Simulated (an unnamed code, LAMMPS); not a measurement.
## Charge trapping in glassy 85GeO2-15Li2O (mol %) (78 atoms)

Aim: add and remove one electron in glassy 85GeO2-15Li2O (mol %) (78 atoms), with atoms held and relaxed, and read trapping energy and localisation.

Calculated with the unnamed code; Kohn-Sham DFT, PBEsol, PAW (set soft_2), plane waves.

**1. Set-up**

The cell holds 78 atoms: 22 Ge, 8 Li and 48 O. Its edges and angles: a = 10.446 Å, b = 10.446 Å, c = 10.446 Å, α = 90.0°, β = 90.0°, γ = 90.0°. 78 atoms (22 Ge, 8 Li, 48 O) placed at random at 3.6 g/cm³, melted at 4000 K for 10 ps at fixed volume with the Morse and Coulomb pair potential with partial charges (Pedone, Malavasi, Menziani, Cormack and Segre, J. Phys. Chem. B 110, 11780 (2006)). Quenched from 4000 K to 300 K at 10 K/ps and fixed volume, held 10 ps at zero pressure.

What the set-up can't give: The quench rate of 10 K/ps is orders of magnitude faster than experiment, which tends to freeze in extra defects. The starting topology of bonds comes from the classical model, and needn't be the one that DFT or experiment would give. The Brillouin zone is sampled at Γ only, in a cell whose shortest periodic width is 10 Å.

**2. Single point at the start**

A single point comes first, to see the forces before anything moves.

Contents of input.yaml:

```yaml
crystal:
  lattice:
    - [10.44639, 0.0, 0.0]
    - [0.0, 10.44639, 0.0]
    - [0.0, 0.0, 10.44639]
  atoms:
    - { symbol: Ge, position: [0.10539, 0.00612, 0.30061] }
    - { symbol: Ge, position: [0.0449, 0.99427, 0.66921] }
    - { symbol: Ge, position: [0.29039, 0.69921, 0.73881] }
    - { symbol: Ge, position: [0.46051, 0.98903, 0.73898] }
    - { symbol: Ge, position: [0.23161, 0.53193, 0.46529] }
    - { symbol: Ge, position: [0.81111, 0.10582, 0.35186] }
    - { symbol: Ge, position: [0.73117, 0.93035, 0.58576] }
    - { symbol: Ge, position: [0.12308, 0.30838, 0.64618] }
    - { symbol: Ge, position: [0.6856, 0.6736, 0.38391] }
    - { symbol: Ge, position: [0.4064, 0.71917, 0.25922] }
    - { symbol: Ge, position: [0.30913, 0.93896, 0.50183] }
    - { symbol: Ge, position: [0.04543, 0.54872, 0.83547] }
    - { symbol: Ge, position: [0.82742, 0.33016, 0.14653] }
    - { symbol: Ge, position: [0.77494, 0.9361, 0.07416] }
    - { symbol: Ge, position: [0.42924, 0.30237, 0.74962] }
    - { symbol: Ge, position: [0.00505, 0.69557, 0.29891] }
    - { symbol: Ge, position: [0.78552, 0.61759, 0.02566] }
    - { symbol: Ge, position: [0.45861, 0.55055, 0.97446] }
    - { symbol: Ge, position: [0.45589, 0.97489, 0.04634] }
    - { symbol: Ge, position: [0.13048, 0.33313, 0.04319] }
    - { symbol: Ge, position: [0.05893, 0.04454, 0.9781] }
    - { symbol: Ge, position: [0.42386, 0.27543, 0.17182] }
    - { symbol: Li, position: [0.52276, 0.1633, 0.48188] }
    - { symbol: Li, position: [0.19621, 0.63141, 0.0808] }
    - { symbol: Li, position: [0.62621, 0.378, 0.95983] }
    - { symbol: Li, position: [0.6723, 0.40816, 0.55935] }
    - { symbol: Li, position: [0.60982, 0.48911, 0.23305] }
    - { symbol: Li, position: [0.5072, 0.41161, 0.43232] }
    - { symbol: Li, position: [0.28596, 0.2258, 0.41985] }
    - { symbol: Li, position: [0.64705, 0.13783, 0.91062] }
    - { symbol: O, position: [0.13207, 0.67888, 0.79628] }
    - { symbol: O, position: [0.89262, 0.93765, 0.63646] }
    - { symbol: O, position: [0.11316, 0.20086, 0.95725] }
    - { symbol: O, position: [0.50727, 0.39998, 0.10813] }
    - { symbol: O, position: [0.26212, 0.27626, 0.72598] }
    - { symbol: O, position: [0.89675, 0.57261, 0.90252] }
    - { symbol: O, position: [0.97596, 0.09801, 0.3488] }
    - { symbol: O, position: [0.4055, 0.94626, 0.88958] }
    - { symbol: O, position: [0.99436, 0.3223, 0.13686] }
    - { symbol: O, position: [0.08975, 0.59757, 0.40653] }
    - { symbol: O, position: [0.13528, 0.4726, 0.95388] }
    - { symbol: O, position: [0.62464, 0.96652, 0.02819] }
    - { symbol: O, position: [0.26523, 0.31662, 0.13782] }
    - { symbol: O, position: [0.4053, 0.868, 0.15888] }
    - { symbol: O, position: [0.75741, 0.2603, 0.01279] }
    - { symbol: O, position: [0.11791, 0.01404, 0.12927] }
    - { symbol: O, position: [0.73134, 0.06639, 0.48291] }
    - { symbol: O, position: [0.62808, 0.60052, 0.97257] }
    - { symbol: O, position: [0.89916, 0.01455, 0.99199] }
    - { symbol: O, position: [0.83848, 0.6863, 0.336] }
    - { symbol: O, position: [0.4418, 0.13355, 0.09734] }
    - { symbol: O, position: [0.04072, 0.64314, 0.15376] }
    - { symbol: O, position: [0.15872, 0.9251, 0.57488] }
    - { symbol: O, position: [0.40421, 0.04798, 0.57903] }
    - { symbol: O, position: [0.77371, 0.25483, 0.28404] }
    - { symbol: O, position: [0.45916, 0.41188, 0.86803] }
    - { symbol: O, position: [0.35799, 0.81844, 0.39474] }
    - { symbol: O, position: [0.18358, 0.36409, 0.49913] }
    - { symbol: O, position: [0.48628, 0.15909, 0.79104] }
    - { symbol: O, position: [0.80027, 0.77424, 0.05791] }
    - { symbol: O, position: [0.37066, 0.83665, 0.67558] }
    - { symbol: O, position: [0.34379, 0.57895, 0.3646] }
    - { symbol: O, position: [0.24768, 0.04679, 0.37456] }
    - { symbol: O, position: [0.27737, 0.59349, 0.61025] }
    - { symbol: O, position: [0.04367, 0.43116, 0.71618] }
    - { symbol: O, position: [0.78728, 0.49156, 0.1346] }
    - { symbol: O, position: [0.65833, 0.51906, 0.41739] }
    - { symbol: O, position: [0.37735, 0.64131, 0.86149] }
    - { symbol: O, position: [0.05191, 0.15776, 0.62904] }
    - { symbol: O, position: [0.45137, 0.26312, 0.32922] }
    - { symbol: O, position: [0.5687, 0.71264, 0.27897] }
    - { symbol: O, position: [0.62163, 0.95318, 0.7039] }
    - { symbol: O, position: [0.05813, 0.85206, 0.31939] }
    - { symbol: O, position: [0.68026, 0.80204, 0.48926] }
    - { symbol: O, position: [0.4956, 0.34427, 0.60755] }
    - { symbol: O, position: [0.38346, 0.62308, 0.11062] }
    - { symbol: O, position: [0.09084, 0.98516, 0.82649] }
    - { symbol: O, position: [0.77632, 0.99657, 0.23345] }
kpoints:
  mp_grid: { grid: [1, 1, 1] }
hamiltonian:
  xc: pbesol
scf:
  occupations: { method: fixed }
output:
  forces: true
```

The run is started by

```bash
$ dft run input.yaml --threads 4 --pin off --max-ram 8192MiB --backend cpu --events-out ev --progress --plain --runs-dir out
```

Numbers of over 12 decimals in the logs are rounded to 6 here.

Log:

```text
[...]
Pseudopotentials: kind: paw
Pseudopotential: Ge, paw, valence charge 14, recommended cutoff 420 eV (normal), Ge.paw
Pseudopotential: Li, paw, valence charge 3, recommended cutoff 420 eV (normal), Li.paw
Pseudopotential: O, paw, valence charge 6, recommended cutoff 420 eV (normal), O.paw
[... 3 lines on functional and potentials left out ...]
Crystal: 78 atoms, lattice volume = 1139.984 Å³
Basis set: ecut = 420 eV, 22143 PW (Γ), exchange–correlation on 144×144×144 points (8 copies of the dense FFT grid, shifted against one another)
Bands: 388, of which v1, the nominal top of the filled ones, is band 310 counted from 1 (309 counted from 0)
Symmetry: 1 space group operations
Space group: P1 (ITA 1), of the structure as read, at distance tolerance 1.0e-4 Å
k-points: 1
[... 9 lines on functional and potentials left out ...]
Initial density: superposition of atomic densities (neutral atoms: chi_scale 0, normalization atom), corrected by the library's trained network
Initial wavefunctions: pseudopotential atomic-orbital guess
[...]
SCF iter   1: F=—  HF=-122120.254941 eV  |F-HF|=—  |Δ(HF+E_count)|=         —  Δρ=1.18e-2  dr2=1.22e0  ethr=1.77e-3  ⟨swp⟩=5.0  Hψ=1287  notcnv=0  defer=76
preconditioner: auto → Resta (q_TF=auto, 2.465 Å⁻¹)  ε∞=2.7  [insulator: Δε(μ)=1.230 eV  Ē_g=20.628 eV  n_scr=256 (ndim 8)  ℏωp=27.0 eV  f_vac=0.248  ε∞_Penn≈2.7]
[...]
SCF iter   9: F=—  HF=-122119.914382 eV  |F-HF|=—  |Δ(HF+E_count)|=   1.64e-6  Δρ=2.92e-6  dr2=1.45e-7  ethr=2.88e-10  ⟨swp⟩=2.0  Hψ=475  notcnv=0  defer=72
SCF iter  10: F=-122119.914382 eV  HF=-122119.914382 eV  |F-HF|=5.18e-9  |Δ(HF+E_count)|=   2.97e-7  Δρ=2.30e-6  dr2=5.73e-8  ethr=1.61e-11  ⟨swp⟩=4.0  Hψ=1133  notcnv=0
SCF 1 converged in 10 iterations: F = -122119.914382 eV  dr2 = 5.73e-8
[...]
SCF converged after 10 iterations
Free energy (F): -122119.914382 eV
Harris-Foulkes:  -122119.914382 eV  (|F-HF|=5.18e-9)
Internal energy: -122119.914382 eV  (E = F + TS)
E sigma→0 (E₀):  -122119.914382 eV
Fermi energy:    3.923823 eV
--- Per-component energies (eV) ---
[...]
Σ components = -122119.914382   (vs F -122119.914382, Δ=0.00e0)
--- Forces (eV/Å), atoms counted from 1 ---
  atom   1  Ge    -0.96147959    -0.65412591    -1.88158366
  atom   2  Ge     0.07577902     1.26230968    -0.14005014
  atom   3  Ge    -0.05288918    -0.05242342    -1.50052374
  atom   4  Ge    -0.92982831     0.23383042    -1.14891134
[...]
atom  78  O     -0.68980486    -1.55940039    -1.01454047
  max |Σ_I F_I| component: 6.98e-5 eV/Å
```

The job ended after 6.2 s (4 threads of Intel Xeon Platinum 8488C (Sapphire Rapids), shared host; peak memory 1.5 GiB).

The r.m.s. force at the start is 1.2 eV/Å.

**3. Relaxation**

The atoms are relaxed in the fixed cell, aiming at the force tolerance of the input.

Contents of input.yaml:

```yaml
crystal:
  lattice:
    - [10.44639, 0.0, 0.0]
    - [0.0, 10.44639, 0.0]
    - [0.0, 0.0, 10.44639]
  atoms:
    [... the 78 atom lines of step 2 ...]
kpoints:
  mp_grid: { grid: [1, 1, 1] }
hamiltonian:
  xc: pbesol
scf:
  occupations: { method: fixed }
output:
  forces: true
relax:
  f_tol: 0.05
  max_steps: 120
```

Log:

```text
[...]
Crystal: 78 atoms, lattice volume = 1139.984 Å³
Basis set: ecut = 420 eV, 22143 PW (Γ), exchange–correlation on 144×144×144 points (8 copies of the dense FFT grid, shifted against one another)
Bands: 388, of which v1, the nominal top of the filled ones, is band 310 counted from 1 (309 counted from 0)
Symmetry: 1 space group operations
[...]
k-points: 1
[...]
SCF iter   1: F=—  HF=-122120.254941 eV  |F-HF|=—  |Δ(HF+E_count)|=         —  Δρ=1.18e-2  dr2=1.22e0  ethr=1.77e-3  ⟨swp⟩=5.0  Hψ=1287  notcnv=0  defer=76
[...]
SCF iter   7: F=-122119.914379 eV  HF=-122119.914374 eV  |F-HF|=5.08e-6  |Δ(HF+E_count)|=   4.29e-5  Δρ=2.22e-5  dr2=6.42e-6  ethr=7.56e-9  ⟨swp⟩=4.0  Hψ=896  notcnv=0
SCF 1 converged in 7 iterations: F = -122119.914379 eV  dr2 = 6.42e-6
[...]
relax step   1: F+E_penalty+E_count = -122119.91437929 eV  Δ(F+E_penalty+E_count) = +0.000e0 eV  max|allowed force component| = 4.220e0 eV/Å  Δτ_max = 0.0000 Å  (7 SCF iters, dr2 threshold 6.25e-5 eV, accepted)
[...]
relax step   2: F+E_penalty+E_count = -122124.59290692 eV  Δ(F+E_penalty+E_count) = -4.679e0 eV  max|allowed force component| = 2.286e0 eV/Å  Δτ_max = 0.1791 Å  (8 SCF iters, dr2 threshold 1.00e-4 eV, accepted)
[...]
relax step   3: F+E_penalty+E_count = -122127.31011877 eV  Δ(F+E_penalty+E_count) = -2.717e0 eV  max|allowed force component| = 5.171e-1 eV/Å  Δτ_max = 0.1951 Å  (7 SCF iters, dr2 threshold 1.00e-4 eV, accepted)
relax step   4: F+E_penalty+E_count = -122127.74929475 eV  Δ(F+E_penalty+E_count) = -4.392e-1 eV  max|allowed force component| = 3.666e-1 eV/Å  Δτ_max = 0.2000 Å  (8 SCF iters, dr2 threshold 1.67e-5 eV, accepted)
relax step   5: F+E_penalty+E_count = -122127.98728160 eV  Δ(F+E_penalty+E_count) = -2.380e-1 eV  max|allowed force component| = 2.451e-1 eV/Å  Δτ_max = 0.1959 Å  (8 SCF iters, dr2 threshold 8.40e-6 eV, accepted)
relax step   6: F+E_penalty+E_count = -122128.06810305 eV  Δ(F+E_penalty+E_count) = -8.082e-2 eV  max|allowed force component| = 1.789e-1 eV/Å  Δτ_max = 0.2000 Å  (7 SCF iters, dr2 threshold 2.69e-5 eV, accepted)
relax step   7: F+E_penalty+E_count = -122128.09631728 eV  Δ(F+E_penalty+E_count) = -2.821e-2 eV  max|allowed force component| = 9.475e-2 eV/Å  Δτ_max = 0.0409 Å  (6 SCF iters, dr2 threshold 1.43e-5 eV, accepted)
relax step   8: F+E_penalty+E_count = -122128.03320931 eV  Δ(F+E_penalty+E_count) = +6.311e-2 eV  max|allowed force component| = 2.552e-1 eV/Å  Δτ_max = 0.2000 Å  (9 SCF iters, dr2 threshold 2.52e-6 eV, rejected (line search))
relax step   9: F+E_penalty+E_count = -122128.12470013 eV  Δ(F+E_penalty+E_count) = -2.838e-2 eV  max|allowed force component| = 7.901e-2 eV/Å  Δτ_max = 0.0790 Å  (10 SCF iters, accepted)
relax step  10: F+E_penalty+E_count = -122128.13703495 eV  Δ(F+E_penalty+E_count) = -1.233e-2 eV  max|allowed force component| = 9.825e-2 eV/Å  Δτ_max = 0.1000 Å  (9 SCF iters, accepted)
relax step  11: F+E_penalty+E_count = -122128.14490107 eV  Δ(F+E_penalty+E_count) = -7.866e-3 eV  max|allowed force component| = 7.450e-2 eV/Å  Δτ_max = 0.0801 Å  (6 SCF iters, dr2 threshold 6.71e-6 eV, accepted)
relax step  12: F+E_penalty+E_count = -122128.15167555 eV  Δ(F+E_penalty+E_count) = -6.774e-3 eV  max|allowed force component| = 7.033e-2 eV/Å  Δτ_max = 0.0879 Å  (6 SCF iters, dr2 threshold 3.19e-6 eV, accepted)
relax step  13: F+E_penalty+E_count = -122128.15844839 eV  Δ(F+E_penalty+E_count) = -6.773e-3 eV  max|allowed force component| = 6.119e-2 eV/Å  Δτ_max = 0.0660 Å  (6 SCF iters, dr2 threshold 2.84e-6 eV, accepted)
relax step  14: F+E_penalty+E_count = -122128.16614126 eV  Δ(F+E_penalty+E_count) = -7.693e-3 eV  max|allowed force component| = 7.538e-2 eV/Å  Δτ_max = 0.0609 Å  (7 SCF iters, dr2 threshold 2.83e-6 eV, accepted)
relax step  15: F+E_penalty+E_count = -122128.17456593 eV  Δ(F+E_penalty+E_count) = -8.425e-3 eV  max|allowed force component| = 8.128e-2 eV/Å  Δτ_max = 0.0655 Å  (7 SCF iters, dr2 threshold 4.30e-6 eV, accepted)
relax step  16: F+E_penalty+E_count = -122128.18175887 eV  Δ(F+E_penalty+E_count) = -7.193e-3 eV  max|allowed force component| = 9.053e-2 eV/Å  Δτ_max = 0.0730 Å  (6 SCF iters, dr2 threshold 6.61e-6 eV, accepted)
relax step  17: F+E_penalty+E_count = -122128.18189837 eV  Δ(F+E_penalty+E_count) = -1.395e-4 eV  max|allowed force component| = 2.026e-1 eV/Å  Δτ_max = 0.1183 Å  (7 SCF iters, dr2 threshold 8.20e-6 eV, accepted)
relax step  18: F+E_penalty+E_count = -122128.16208493 eV  Δ(F+E_penalty+E_count) = +1.981e-2 eV  max|allowed force component| = 2.807e-1 eV/Å  Δτ_max = 0.1924 Å  (7 SCF iters, dr2 threshold 4.10e-5 eV, rejected (line search))
relax step  19: F+E_penalty+E_count = -122128.20422602 eV  Δ(F+E_penalty+E_count) = -2.233e-2 eV  max|allowed force component| = 2.180e-1 eV/Å  Δτ_max = 0.0962 Å  (11 SCF iters, accepted)
relax step  20: F+E_penalty+E_count = -122128.23417966 eV  Δ(F+E_penalty+E_count) = -2.995e-2 eV  max|allowed force component| = 2.886e-1 eV/Å  Δτ_max = 0.0960 Å  (6 SCF iters, dr2 threshold 4.75e-5 eV, accepted)
relax step  21: F+E_penalty+E_count = -122128.25186835 eV  Δ(F+E_penalty+E_count) = -1.769e-2 eV  max|allowed force component| = 4.529e-1 eV/Å  Δτ_max = 0.1452 Å  (7 SCF iters, dr2 threshold 8.33e-5 eV, accepted)
relax step  22: F+E_penalty+E_count = -122128.30359564 eV  Δ(F+E_penalty+E_count) = -5.173e-2 eV  max|allowed force component| = 2.065e-1 eV/Å  Δτ_max = 0.2000 Å  (6 SCF iters, dr2 threshold 1.00e-4 eV, accepted)
relax step  23: F+E_penalty+E_count = -122128.32293254 eV  Δ(F+E_penalty+E_count) = -1.934e-2 eV  max|allowed force component| = 2.269e-1 eV/Å  Δτ_max = 0.0763 Å  (6 SCF iters, dr2 threshold 8.87e-6 eV, accepted)
relax step  24: F+E_penalty+E_count = -122128.33712656 eV  Δ(F+E_penalty+E_count) = -1.419e-2 eV  max|allowed force component| = 1.438e-1 eV/Å  Δτ_max = 0.0548 Å  (6 SCF iters, dr2 threshold 1.07e-5 eV, accepted)
relax step  25: F+E_penalty+E_count = -122128.35223577 eV  Δ(F+E_penalty+E_count) = -1.511e-2 eV  max|allowed force component| = 1.525e-1 eV/Å  Δτ_max = 0.2000 Å  (7 SCF iters, dr2 threshold 8.32e-6 eV, accepted)
relax step  26: F+E_penalty+E_count = -122128.37951681 eV  Δ(F+E_penalty+E_count) = -2.728e-2 eV  max|allowed force component| = 1.565e-1 eV/Å  Δτ_max = 0.0907 Å  (6 SCF iters, dr2 threshold 9.35e-6 eV, accepted)
relax step  27: F+E_penalty+E_count = -122128.44061349 eV  Δ(F+E_penalty+E_count) = -6.110e-2 eV  max|allowed force component| = 1.468e-1 eV/Å  Δτ_max = 0.1950 Å  (6 SCF iters, dr2 threshold 2.45e-5 eV, accepted)
relax step  28: F+E_penalty+E_count = -122128.49481204 eV  Δ(F+E_penalty+E_count) = -5.420e-2 eV  max|allowed force component| = 1.805e-1 eV/Å  Δτ_max = 0.1947 Å  (6 SCF iters, dr2 threshold 1.90e-5 eV, accepted)
relax step  29: F+E_penalty+E_count = -122128.48820357 eV  Δ(F+E_penalty+E_count) = +6.608e-3 eV  max|allowed force component| = 3.687e-1 eV/Å  Δτ_max = 0.2000 Å  (6 SCF iters, dr2 threshold 2.87e-5 eV, rejected (line search))
relax step  30: F+E_penalty+E_count = -122128.52347249 eV  Δ(F+E_penalty+E_count) = -2.866e-2 eV  max|allowed force component| = 1.631e-1 eV/Å  Δτ_max = 0.1000 Å  (9 SCF iters, accepted)
relax step  31: F+E_penalty+E_count = -122128.54705195 eV  Δ(F+E_penalty+E_count) = -2.358e-2 eV  max|allowed force component| = 8.520e-2 eV/Å  Δτ_max = 0.1000 Å  (6 SCF iters, dr2 threshold 2.17e-5 eV, accepted)
relax step  32: F+E_penalty+E_count = -122128.55682737 eV  Δ(F+E_penalty+E_count) = -9.775e-3 eV  max|allowed force component| = 9.447e-2 eV/Å  Δτ_max = 0.1168 Å  (9 SCF iters, accepted)
relax step  33: F+E_penalty+E_count = -122128.55967316 eV  Δ(F+E_penalty+E_count) = -2.846e-3 eV  max|allowed force component| = 7.238e-2 eV/Å  Δτ_max = 0.0423 Å  (8 SCF iters, accepted)
relax step  34: F+E_penalty+E_count = -122128.56248687 eV  Δ(F+E_penalty+E_count) = -2.814e-3 eV  max|allowed force component| = 3.601e-2 eV/Å  Δτ_max = 0.0153 Å  (6 SCF iters, dr2 threshold 3.07e-6 eV, accepted)
relax step  35: F+E_penalty+E_count = -122128.56248692 eV  Δ(F+E_penalty+E_count) = -5.536e-8 eV  max|allowed force component| = 3.603e-2 eV/Å  Δτ_max = 0.0000 Å  (3 SCF iters, accepted)
relax step  36: F+E_penalty+E_count = -122128.56440974 eV  Δ(F+E_penalty+E_count) = -1.923e-3 eV  max|allowed force component| = 2.579e-2 eV/Å  Δτ_max = 0.0456 Å  (8 SCF iters, accepted)
[...]
relax step  37: F+E_penalty+E_count = -122128.56563903 eV  Δ(F+E_penalty+E_count) = -1.229e-3 eV  max|allowed force component| = 3.200e-2 eV/Å  Δτ_max = 0.0617 Å  (8 SCF iters, accepted)
SCF converged after 8 iterations
Free energy (F): -122128.565639 eV
[...]
Internal energy: -122128.565639 eV  (E = F + TS)
E sigma→0 (E₀):  -122128.565639 eV
Fermi energy:    3.124262 eV
[...]
--- Forces (eV/Å), atoms counted from 1 ---
  atom   1  Ge    -0.00564142     0.00771026    -0.00374767
  atom   2  Ge     0.00016256    -0.00215919     0.00318092
  atom   3  Ge     0.01094007     0.00416068     0.01575266
  atom   4  Ge    -0.00818506    -0.00645320     0.00143592
  atom   5  Ge    -0.00629644     0.00659793     0.00367673
  atom   6  Ge    -0.00093213     0.00258400     0.00253434
  atom   7  Ge     0.01282136    -0.00410812    -0.00152080
  atom   8  Ge    -0.00290968    -0.00544185     0.02095273
  atom   9  Ge     0.00532542    -0.01493121    -0.00452838
  atom  10  Ge     0.00244124    -0.00245245     0.03200369
  atom  11  Ge     0.00410132     0.01437566    -0.00214509
  atom  12  Ge    -0.00538357     0.01122068     0.00790204
  atom  13  Ge     0.00147462    -0.00067897    -0.00237178
  atom  14  Ge    -0.01082338    -0.00447670    -0.00151653
[...]
atom  77  O      0.00244697     0.00007688    -0.00528124
  atom  78  O      0.00237308     0.00124085    -0.00694051
  max |Σ_I F_I| component: 1.16e-4 eV/Å
--- Relaxed structure (37 steps of the walk, 34 accepted, 0 SCFs on fresh bases) ---
  F+E_penalty+E_count = -122128.56563903 eV   max|allowed force component| = 3.200e-2 eV/Å
  atoms:
    - { symbol: Ge, position: [0.097534, -0.018417, 0.272428] }
    - { symbol: Ge, position: [0.040875, 1.014147, 0.665234] }
    - { symbol: Ge, position: [0.300368, 0.689947, 0.751751] }
    - { symbol: Ge, position: [0.449747, 0.987221, 0.738407] }
[...]
- { symbol: O, position: [0.733247, 0.953033, 0.232424] }
```

The job ended after 3 min (4 threads; peak memory 1.5 GiB).

The relaxation converged after 37 steps, 8.65 eV below its start, with a largest force component of 0.032 eV/Å.

[end of part 1 of 4]

[Logs are printed without paths, hosts, clocks, repeated set-up lines and the standing remarks that a program may print on its own settings, such as how far it seeks lower states.]

[Hosts, paths, dates, database ids (printed as entryN), source tags and the programs' standing remarks are cut or masked in the printed files.]
